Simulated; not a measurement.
**Collinear magnetic orders of hypothetical GdSn2Ir2**

A self-consistent run ends on one state, which hangs on the start. Several orders of hypothetical GdSn2Ir2 are therefore started and their energies compared.

Calculated with an electronic-structure code; PBE; plane-wave spin-polarised DFT, collinear, default PAW files, relaxation of atoms and cell.

## Step 1: Set-up

It takes space group I4/mmm (No. 139, tetragonal). The conventional cell has a = 4.195 Å, b = 4.195 Å, c = 10.360 Å, α = 90.00°, β = 90.00°, γ = 90.00°. Nearest to Gd lie 8 Sn at 3.23 Å and 8 Ir at 3.33 Å. Nearest to Sn lie 4 Ir at 2.48 Å and 1 Sn at 2.55 Å and 4 Gd at 3.23 Å. Ir has 4 Sn at 2.48 Å and 4 Ir at 2.97 Å and 4 Gd at 3.33 Å nearest. invented: GdSi2Rh2 (I4/mmm) with Sn for Si, Ir for Rh. Farther neighbours are not listed.

Structure file:

```cif
data_structure
_symmetry_space_group_name_H-M 'I4/mmm'
_symmetry_Int_Tables_number 139
_cell_length_a 4.1948
_cell_length_b 4.1948
_cell_length_c 10.3600
_cell_angle_alpha 90.000
_cell_angle_beta 90.000
_cell_angle_gamma 90.000
_cell_volume 182.30
loop_
_atom_site_label
_atom_site_type_symbol
_atom_site_symmetry_multiplicity
_atom_site_Wyckoff_symbol
_atom_site_fract_x
_atom_site_fract_y
_atom_site_fract_z
_atom_site_occupancy
Gd1 Gd 2 a 0.00000 0.00000 0.00000 1
Sn1 Sn 4 e 0.50000 0.50000 0.12313 1
Ir1 Ir 4 d 0.00000 0.50000 0.25000 1
```

## Step 2: Coarse relaxation

Lattice and positions are set free, within the symmetry that the program keeps.

Contents of input.yaml:

```yaml
crystal:
  lattice:
    - [-2.097423, 2.097423, 5.179992]
    - [2.097423, -2.097423, 5.179992]
    - [2.097423, 2.097423, -5.179992]
  atoms:
    - { symbol: Gd, position: [0.0, 0.0, 0.0], spin: 7.0 }
    - { symbol: Sn, position: [0.62313372, 0.62313372, 0.0] }
    - { symbol: Sn, position: [0.37686628, 0.37686628, 0.0] }
    - { symbol: Ir, position: [0.75, 0.25, 0.5] }
    - { symbol: Ir, position: [0.25, 0.75, 0.5] }
magnetization:
  spin_polarized: true
kpoints:
  mp_grid: { grid: [8, 8, 8] }
hamiltonian:
  xc: pbe
scf:
  occupations: { method: fermi_dirac, width: 0.05 }
  lower_state_search: "off"
relax:
  adjacent_minimum: "off"
  f_tol: 0.05
  max_steps: 40
  cell: { stress_tol: 0.5 }
```

Run with:

```
$ dft run input.yaml --threads 2 --pin off --max-ram 5120MiB --backend cpu --events-out ev --progress --plain --runs-dir out
```

Numbers of over 12 decimals in the logs are rounded to 6 here.

Output:

```text
basis.fft_grid_basis auto: the FFT boxes are laid along the combinations [[1, 0, 1], [0, 1, 1], [0, 0, 1]] of the cell's own vectors, 4.195, 4.195 and 5.969 Å long. The dense box has 30×30×40 points. Along the cell's own vectors, as sized, it would have 40×40×40, 1.78 times as many. Of the 16 symmetry operations that the crystal satisfies within crystal.symmetry.tolerance (time reversal apart; of a slab, those that k [...]
Engine: dft, aarch64-unknown-linux-gnu
Pseudopotentials: kind: paw
Pseudopotential: Gd, paw, valence charge 18, recommended cutoff 420 eV (normal), Gd.paw
Pseudopotential: Sn, paw, valence charge 14, recommended cutoff 420 eV (normal), Sn.paw
Pseudopotential: Ir, paw, valence charge 17, recommended cutoff 420 eV (normal), Ir.paw
Functional definition: PBE
  parameter kappa = 0.804
  parameter beta = 0.066725
  exchange = pbe_x(kappa = kappa, mu = beta*pi^2/3)
  correlation = pbe_c(beta = beta)
Crystal: 5 atoms, lattice volume = 91.151 Å³
Basis set: ecut = 420 eV, 1749 PW (Γ), FFT grids on a1+a3, a2+a3, a3, exchange–correlation on 60×60×80 points (8 copies of the dense FFT grid, shifted against one another)
Bands: 53, of which v1, the nominal top of the filled ones, is band 40 counted from 1 (39 counted from 0)
Symmetry: 16 space group operations
Space group: I4/mmm (ITA 139), of the structure as read, at distance tolerance 4.5e-5 Å
Magnetic group: BNS 139.531 (UNI 1191), of the structure as read, at distance tolerance 4.5e-5 Å
k-points: 59 of 512
Non-local potential: Gd, projectors of the file, l = 0: 3, l = 1: 2, l = 2: 2, l = 3: 3
Non-local potential: Sn, projectors of the file, l = 0: 2, l = 1: 2, l = 2: 2, l = 3: 2
Non-local potential: Ir, projectors of the file, l = 0: 3, l = 1: 2, l = 2: 2, l = 3: 1
PAW form: soft (Blöchl's): semilocal exchange-correlation on the pseudo side does not see the compensation charge
PAW one-centre angular grid: Gd, 590 points (default); XC on 64 Gauss nodes
PAW one-centre angular grid: Sn, 590 points (default); XC on 64 Gauss nodes
PAW one-centre angular grid: Ir, 590 points (default); XC on 64 Gauss nodes
Initial density: superposition of atomic densities (chi_scale 0.1, normalization cell, long waves kept (reshape's long-wave potential 0.00 eV rms))
Starting moments: Σ|m| = 7 μB on 1 of 5 sites
Initial wavefunctions: pseudopotential atomic-orbital guess
Functional: x = pbe(κ = 0.804, μ = 0.219515), c = pbe(β = 0.066725)
SCF iter   1: F=—  HF=-45252.246550 eV  |F-HF|=—  |Δ(HF+E_count)|=         —  Δρ=2.12e-1 (↑1.56e-1 ↓2.12e-1)  dr2=1.53e2  dr2_m=3.46e0  M=3.671 μB ∫|m|=3.714 μB  β_m=0.04  ethr=3.10e-3  ⟨swp⟩=6.3  Hψ=23358  notcnv=0  defer=2
Mixer restart at iter 1: flushing history
preconditioner: auto → Kerker (q_TF=auto, 2.670 Å⁻¹)  [metal: Δε(μ)=0.000 eV  Ē_g=13.441 eV  σ=0.050 eV  W_gap=0.00  n_scr=32 (ndim 8)  ℏωp=30.6 eV  f_vac=0.000  D(μ)=26.78/eV (n_scr^D=576)]
spin=Collinear: Kerker preconditioning applied to the charge; magnetization (m = ρ↑ − ρ↓) channel mixes plain (no charge-response kernel on spin).
SCF iter   2: F=—  HF=-45249.817636 eV  |F-HF|=—  |Δ(HF+E_count)|=    2.43e0  Δρ=1.55e-1 (↑1.37e-1 ↓1.55e-1)  dr2=2.44e0  dr2_m=1.74e1  M=7.057 μB ∫|m|=7.217 μB  β_m=0.33  ethr=3.10e-3  ⟨swp⟩=2.8  Hψ=10515  notcnv=0  defer=371
Mixer restart at iter 2: flushing history
SCF iter   3: F=—  HF=-45249.358986 eV  |F-HF|=—  |Δ(HF+E_count)|=   4.59e-1  Δρ=1.00e-1 (↑9.55e-2 ↓1.00e-1)  dr2=2.43e0  dr2_m=7.60e0  M=6.839 μB ∫|m|=6.987 μB  β_m=1.00  ethr=3.05e-3  ⟨swp⟩=2.1  Hψ=12216  notcnv=0  defer=278
SCF iter   4: F=—  HF=-45247.402057 eV  |F-HF|=—  |Δ(HF+E_count)|=    1.96e0  Δρ=2.49e-2 (↑1.78e-2 ↓2.49e-2)  dr2=1.02e0  dr2_m=1.63e-1  M=6.828 μB ∫|m|=6.934 μB  β_m=1.00  ethr=3.03e-3  ⟨swp⟩=2.0  Hψ=11007  notcnv=0  defer=278
[...]
SCF 1 converged in 16 iterations: F = -45251.657950 eV  dr2 = 4.98e-8
[...]
relax step   1: F+E_penalty+E_count = -45251.65794974 eV  Δ(F+E_penalty+E_count) = +0.000e0 eV  max|allowed force component| = 1.622e0 eV/Å  Δτ_max = 0.0000 Å  P = +33.934 GPa  Ω = 91.151 Å³  (16 SCF iters, dr2 threshold 1.00e-7 eV, accepted)
[...]
relax step   2: F+E_penalty+E_count = -45253.08460668 eV  Δ(F+E_penalty+E_count) = -1.427e0 eV  max|allowed force component| = 6.160e-1 eV/Å  Δτ_max = 0.0254 Å  P = +6.974 GPa  Ω = 102.791 Å³  energy of the carried Pulay correction = -9.355e-3 eV  (11 SCF iters, dr2 threshold 5.00e-7 eV, accepted)
[...]
relax step   4: F+E_penalty+E_count = -45253.25355651 eV  Δ(F+E_penalty+E_count) = -8.161e-3 eV  max|allowed force component| = 2.034e-2 eV/Å  Δτ_max = 0.0013 Å  P = +0.234 GPa  Ω = 108.141 Å³  energy of the carried Pulay correction = -1.329e-2 eV  (7 SCF iters, dr2 threshold 5.00e-7 eV, accepted)
[...]
relax step   6: F+E_penalty+E_count = -45253.26938383 eV  Δ(F+E_penalty+E_count) = -4.649e-4 eV  max|allowed force component| = 1.056e-2 eV/Å  Δτ_max = 0.0012 Å  P = +0.010 GPa  Ω = 108.448 Å³  energy of the carried Pulay correction = -1.573e-4 eV  (7 SCF iters, dr2 threshold 5.00e-7 eV, accepted)
[...]
relax step   7: F+E_penalty+E_count = -45253.26956641 eV  Δ(F+E_penalty+E_count) = -1.826e-4 eV  max|allowed force component| = 1.064e-2 eV/Å  Δτ_max = 0.0000 Å  P = +0.008 GPa  Ω = 108.448 Å³  stress off target by 5.97e-2 GPa  SCF on the basis re-selected at this cell (its energy is not comparable with the rows above)  (4 SCF iters)
basis re-selected at this cell: Δ(F+E_penalty+E_count) = -1.826e-4 eV, ΔP = -0.001 GPa vs the last step (what re-selecting the basis moved, of the pressure what is left beyond the Pulay correction that the steps carried, after the strain that the cell walked since its last selection, with what the two solves' SCF thresholds leave and, on support functions, any second-order correction that the steps lacked; it is no m [...]
SCF converged after 4 iterations
Magnetization: 6.9964 μB (43.4982 up, 36.5018 down)
Absolute magnetization: 7.0704 μB (∫|ρ↑−ρ↓|, with the PAW one-centre terms)
Spin contamination: 0.0566 ħ² per cell (⟨S²⟩ above its minimum at these occupations)
Per-site moments (μB) at R_I (Å): [(6.933760, 1.399673), (-0.00585993, 1.079403), (-0.00585993, 1.079403), (0.000808198, 1.079403), (0.000808198, 1.079403)]
Free energy (F): -45253.269566 eV
Harris-Foulkes:  -45253.269566 eV  (|F-HF|=6.69e-10)
Internal energy: -45253.247644 eV  (E = F + TS)
E sigma→0 (E₀):  -45253.258605 eV
Entropy (-TS):   -0.021922 eV (-4.384 meV/atom)
Fermi energy:    15.817546 eV
--- Per-component energies (eV) ---
  E_band       = -467.959283
  E_kinetic    = 2024.755905
  E_local      = -6761.045038  (includes V_loc(G=0)·N_el)
  E_nonlocal   = 378.856834
  E_hartree    = 3113.905310
  E_xc         = -1531.831185
  E_vxc        = -1042.763031  (∫ρ·V_xc dr)
  E_paw        = -33180.636578  (= ΣΔE_a)
  E_vpaw       = -1295.572859  (= ΣTr[D̂ρ^β])
  E_aug_tail   = 0.000136  (compensation charges beyond the density's cutoff)
  E_ewald      = -9297.253028
  E_smearing   = -0.021922  (= −TS)
  E_closure    = 0.000000  (closes the sum)
  Σ components = -45253.269566   (vs F -45253.269566, Δ=0.00e0)
--- Forces (eV/Å), atoms counted from 1 ---
  atom   1  Gd    -0.00000000     0.00000000     0.00000000
  atom   2  Sn    -0.00000000     0.00000000     0.01064136
  atom   3  Sn     0.00000000     0.00000000    -0.01064136
  atom   4  Ir     0.00000000    -0.00000000     0.00000000
  atom   5  Ir     0.00000000     0.00000000     0.00000000
  max |Σ_I F_I| component: 2.91e-17 eV/Å
--- Stress (GPa, compression-positive) ---
       -0.017368       0.000000       0.000000
        0.000000      -0.017368       0.000000
       -0.000000      -0.000000       0.059720
  P = ⅓ Tr σ = 0.0083 GPa (0.083 kbar)
--- Relaxed structure (5 steps of the walk, 5 accepted, 2 SCFs on fresh bases) ---
  F+E_penalty+E_count = -45253.26956641 eV   max|allowed force component| = 1.064e-2 eV/Å   (the final SCF, on the basis selected at the relaxed cell)
  cell:  # Å, volume = 108.4478 Å³
    - [-2.186072, 2.186072, 5.673250]
    - [2.186072, -2.186072, 5.673250]
    - [2.186072, 2.186072, -5.673250]
  atoms:
    - { symbol: Gd, position: [-1.883751857603166e-19, -1.8837518576031658e-19, 0] }
    - { symbol: Sn, position: [0.623248, 0.623248, 0] }
    - { symbol: Sn, position: [0.376752, 0.376752, 0] }
    - { symbol: Ir, position: [0.75, 0.25, 0.5] }
    - { symbol: Ir, position: [0.25, 0.75, 0.5] }
```

It took 1.9 min on 2 threads of Arm Neoverse V2, shared host; peak memory 0.76 GiB.

Relaxation path:

| step | energy less that of the first step (eV) | largest force component (eV/Å) | pressure (GPa) | volume (Å³) |
| --- | --- | --- | --- | --- |
| 1 | 0.0000 | 1.6223 | 33.93 | 91.15 |
| 2 | -1.4267 | 0.6160 | 6.97 | 102.79 |
| 3 | -1.5874 | 0.0312 | 1.77 | 106.89 |
| 4 | -1.5956 | 0.0203 | 0.23 | 108.14 |
| 5* | -1.6110 | 0.0270 | 0.33 | 108.14 |
| 6 | -1.6114 | 0.0106 | 0.01 | 108.45 |
| 7* | -1.6116 | 0.0106 | 0.01 | 108.45 |

Relaxation steps marked * repeat the geometry before them on a plane-wave basis chosen anew for their cell, so energy and pressure can jump there.

Forces are held to the 16 operations that the run works with; a distortion that breaks them can't arise in this run.

| conventional cell, symmetrised | before | after | change |
| --- | --- | --- | --- |
| a (Å) | 4.195 | 4.372 | +4.2 % |
| b (Å) | 4.195 | 4.372 | +4.2 % |
| c (Å) | 10.360 | 11.347 | +9.5 % |
| volume (Å³/atom) | 18.23 | 21.69 | +19.0 % |

The relaxation ends with a largest force component of 0.011 eV/Å and a pressure of 0.01 GPa.

## Step 3: Relaxation

This relaxation starts from the cell in which the run before ended, with a plane-wave basis chosen for that cell.

input.yaml, the sections that differ from step 2:

```yaml
crystal:
  lattice:
    - [-2.18607177, 2.18607177, 5.67325034]
    - [2.18607177, -2.18607177, 5.67325034]
    - [2.18607177, 2.18607177, -5.67325034]
  atoms:
    - { symbol: Gd, position: [0.0, 0.0, 0.0], spin: 7.0 }
    - { symbol: Sn, position: [0.62324808, 0.62324808, 0.0] }
    - { symbol: Sn, position: [0.37675192, 0.37675192, 0.0] }
    - { symbol: Ir, position: [0.75, 0.25, 0.5] }
    - { symbol: Ir, position: [0.25, 0.75, 0.5] }
kpoints:
  mp_grid: { grid: [12, 12, 12] }
relax:
  adjacent_minimum: "off"
  f_tol: 0.01
  max_steps: 60
  cell: {}
# magnetization, hamiltonian, scf: as in step 2
```

Output:

```text
[...]
Crystal: 5 atoms, lattice volume = 108.448 Å³
Basis set: ecut = 420 eV, 2123 PW (Γ), FFT grids on a1+a3, a2+a3, a3, exchange–correlation on 60×60×90 points (8 copies of the dense FFT grid, shifted against one another)
Bands: 53, of which v1, the nominal top of the filled ones, is band 40 counted from 1 (39 counted from 0)
Symmetry: 16 space group operations
[...]
k-points: 163 of 1728
[...]
Starting moments: Σ|m| = 7 μB on 1 of 5 sites
[...]
SCF iter   1: F=—  HF=-45257.628765 eV  |F-HF|=—  |Δ(HF+E_count)|=         —  Δρ=4.36e-1 (↑1.56e-1 ↓4.36e-1)  dr2=4.99e2  dr2_m=2.48e1  M=0.553 μB ∫|m|=0.749 μB  β_m=0.02  ethr=3.10e-3  ⟨swp⟩=6.3  Hψ=62404  notcnv=0  defer=9
[...]
SCF iter  22: F=-45253.267218 eV  HF=-45253.267218 eV  |F-HF|=8.10e-8  |Δ(HF+E_count)|=   8.34e-8  Δρ=4.22e-6 (↑2.53e-6 ↓4.22e-6)  dr2=9.70e-8  dr2_m=3.69e-9  M=6.992 μB ∫|m|=7.067 μB  ethr=1.25e-10  ⟨swp⟩=2.9  Hψ=57783  notcnv=0
SCF 1 converged in 22 iterations: F = -45253.267218 eV  dr2 = 9.70e-8
[...]
relax step   1: F+E_penalty+E_count = -45253.26721787 eV  Δ(F+E_penalty+E_count) = +0.000e0 eV  max|allowed force component| = 1.675e-2 eV/Å  Δτ_max = 0.0000 Å  P = +0.019 GPa  Ω = 108.448 Å³  (22 SCF iters, dr2 threshold 1.00e-7 eV, accepted)
[...]
relax step   2: F+E_penalty+E_count = -45253.26713387 eV  Δ(F+E_penalty+E_count) = +8.400e-5 eV  max|allowed force component| = 3.164e-2 eV/Å  Δτ_max = 0.0025 Å  P = -0.014 GPa  Ω = 108.544 Å³  energy of the carried Pulay correction = -4.991e-5 eV  (7 SCF iters, dr2 threshold 1.75e-8 eV, rejected (line search))
[...]
relax step   4: F+E_penalty+E_count = -45253.26721495 eV  Δ(F+E_penalty+E_count) = -5.442e-7 eV  max|allowed force component| = 2.843e-5 eV/Å  Δτ_max = 0.0000 Å  P = +0.000 GPa  Ω = 108.489 Å³  energy of the carried Pulay correction = -2.148e-5 eV  (5 SCF iters, accepted)
[...]
relax step   5: F+E_penalty+E_count = -45253.26723368 eV  Δ(F+E_penalty+E_count) = -1.873e-5 eV  max|allowed force component| = 1.686e-5 eV/Å  Δτ_max = 0.0000 Å  P = +0.000 GPa  Ω = 108.489 Å³  stress off target by 3.02e-3 GPa  SCF on the basis re-selected at this cell (its energy is not comparable with the rows above)  (6 SCF iters)
[...]
SCF converged after 6 iterations
Magnetization: 6.9915 μB (43.4958 up, 36.5042 down)
Absolute magnetization: 7.0670 μB (∫|ρ↑−ρ↓|, with the PAW one-centre terms)
[...]
Per-site moments (μB) at R_I (Å): [(6.931970, 1.400066), (-0.0058949, 1.079332), (-0.0058949, 1.079332), (0.000455936, 1.079332), (0.000455936, 1.079332)]
Free energy (F): -45253.267234 eV
[...]
Internal energy: -45253.244425 eV  (E = F + TS)
E sigma→0 (E₀):  -45253.255829 eV
Entropy (-TS):   -0.022809 eV (-4.562 meV/atom)
Fermi energy:    15.805220 eV
[...]
--- Forces (eV/Å), atoms counted from 1 ---
  atom   1  Gd     0.00000000     0.00000000     0.00000000
  atom   2  Sn    -0.00000000     0.00000000    -0.00001686
  atom   3  Sn     0.00000000     0.00000000     0.00001686
  atom   4  Ir     0.00000000     0.00000000     0.00000000
  atom   5  Ir    -0.00000000     0.00000000    -0.00000000
  max |Σ_I F_I| component: 3.47e-18 eV/Å
--- Stress (GPa, compression-positive) ---
        0.001583       0.000000       0.000000
        0.000000       0.001583      -0.000000
        0.000000      -0.000000      -0.003023
  P = ⅓ Tr σ = 0.0000 GPa (0.000 kbar)
--- Relaxed structure (4 steps of the walk, 3 accepted, 1 SCFs on fresh bases) ---
[...]
cell:  # Å, volume = 108.4890 Å³
    - [-2.186522, 2.186522, 5.673070]
    - [2.186522, -2.186522, 5.673070]
    - [2.186522, 2.186522, -5.673070]
  atoms:
    - { symbol: Gd, position: [0, 0, 0] }
    - { symbol: Sn, position: [0.623332, 0.623332, 0] }
    - { symbol: Sn, position: [0.376668, 0.376668, 0] }
    - { symbol: Ir, position: [0.75, 0.250000, 0.5] }
    - { symbol: Ir, position: [0.250000, 0.75, 0.5] }
```

Run time: 3.7 min. Hardware: 2 threads; peak memory 1.3 GiB.

Little changed from the start: no atom moved by 0.005 Å and no cell edge by 0.1 %.

## Step 4: Run 1 (ferro +)

A self-consistent run from these starting moments shows which magnetic state they lead to.

All moments start parallel, the simplest order.

input.yaml, the sections that differ from step 3:

```yaml
crystal:
  lattice:
    - [-2.18652158, 2.18652158, 5.67307023]
    - [2.18652158, -2.18652158, 5.67307023]
    - [2.18652158, 2.18652158, -5.67307023]
  atoms:
    - { symbol: Gd, position: [0.0, 0.0, 0.0], spin: 7.0 }
    - { symbol: Sn, position: [0.62333195, 0.62333195, 0.0] }
    - { symbol: Sn, position: [0.37666805, 0.37666805, 0.0] }
    - { symbol: Ir, position: [0.75, 0.25, 0.5] }
    - { symbol: Ir, position: [0.25, 0.75, 0.5] }
checkpoint:
  write: ground.run
  compress: false
  write_wavefunctions: false
  write_every: 100000
# magnetization, kpoints, hamiltonian, scf: as in step 3
# relax: removed
```

Output:

```text
[...]
Crystal: 5 atoms, lattice volume = 108.489 Å³
Basis set: ecut = 420 eV, 2131 PW (Γ), FFT grids on a1+a3, a2+a3, a3
Bands: 53, of which v1, the nominal top of the filled ones, is band 40 counted from 1 (39 counted from 0)
Symmetry: 16 space group operations
[...]
k-points: 163 of 1728
[...]
Starting moments: Σ|m| = 7 μB on 1 of 5 sites
[...]
SCF iter   1: F=—  HF=-45257.625432 eV  |F-HF|=—  |Δ(HF+E_count)|=         —  Δρ=4.36e-1 (↑1.56e-1 ↓4.36e-1)  dr2=4.99e2  dr2_m=2.48e1  M=0.554 μB ∫|m|=0.748 μB  β_m=0.02  ethr=3.10e-3  ⟨swp⟩=6.3  Hψ=62365  notcnv=0  defer=11
[...]
SCF iter  23: F=-45253.267242 eV  HF=-45253.267242 eV  |F-HF|=7.49e-10  |Δ(HF+E_count)|=   3.74e-9  Δρ=4.75e-7 (↑4.75e-7 ↓4.41e-7)  dr2=1.12e-9  dr2_m=1.34e-10  M=6.992 μB ∫|m|=7.067 μB  ethr=3.35e-11  ⟨swp⟩=1.0  Hψ=45201  notcnv=0
SCF 1 converged in 23 iterations: F = -45253.267242 eV  dr2 = 1.12e-9
[...]
SCF converged after 23 iterations
an eigenvalue changed by more than its tolerance at an iteration that met the thresholds in force, so the SCF went on 1 time: the last check found none over its tolerance
Magnetization: 6.9915 μB (43.4958 up, 36.5042 down)
Absolute magnetization: 7.0670 μB (∫|ρ↑−ρ↓|, with the PAW one-centre terms)
[...]
Per-site moments (μB) at R_I (Å): [(6.931966, 1.400066), (-0.0058949, 1.079332), (-0.0058949, 1.079332), (0.000456476, 1.079332), (0.000456476, 1.079332)]
Free energy (F): -45253.267242 eV
[...]
Internal energy: -45253.244433 eV  (E = F + TS)
E sigma→0 (E₀):  -45253.255838 eV
Entropy (-TS):   -0.022809 eV (-4.562 meV/atom)
Fermi energy:    15.805216 eV
[...]
```

Elapsed: 91 s, on 2 threads; peak memory 1.3 GiB.

Site moment by atom:

| atom | site moment (μB) |
| --- | --- |
| Gd1 | 6.93 |
| Sn2 | -0.01 |
| Sn3 | -0.01 |
| Ir4 | 0.00 |
| Ir5 | 0.00 |

The run ends ferromagnetic, with moments up to 6.93 μB.

(Part 1 of 2 ends here.)

[Logs and program files are shortened in this print: banners, set-up blocks, solver, clock and traceback lines can be left out without a mark of their own.]

[Logs are printed without paths, hosts, clocks, repeated set-up lines and the standing remarks that a program may print on its own settings, such as how far it seeks lower states.]

[Hosts, paths, dates, database ids (printed as entryN), source tags and the programs' standing remarks are cut or masked in the printed files.]

[Where a cell is said to come from a database of computed structures, the database is the Materials Project.]
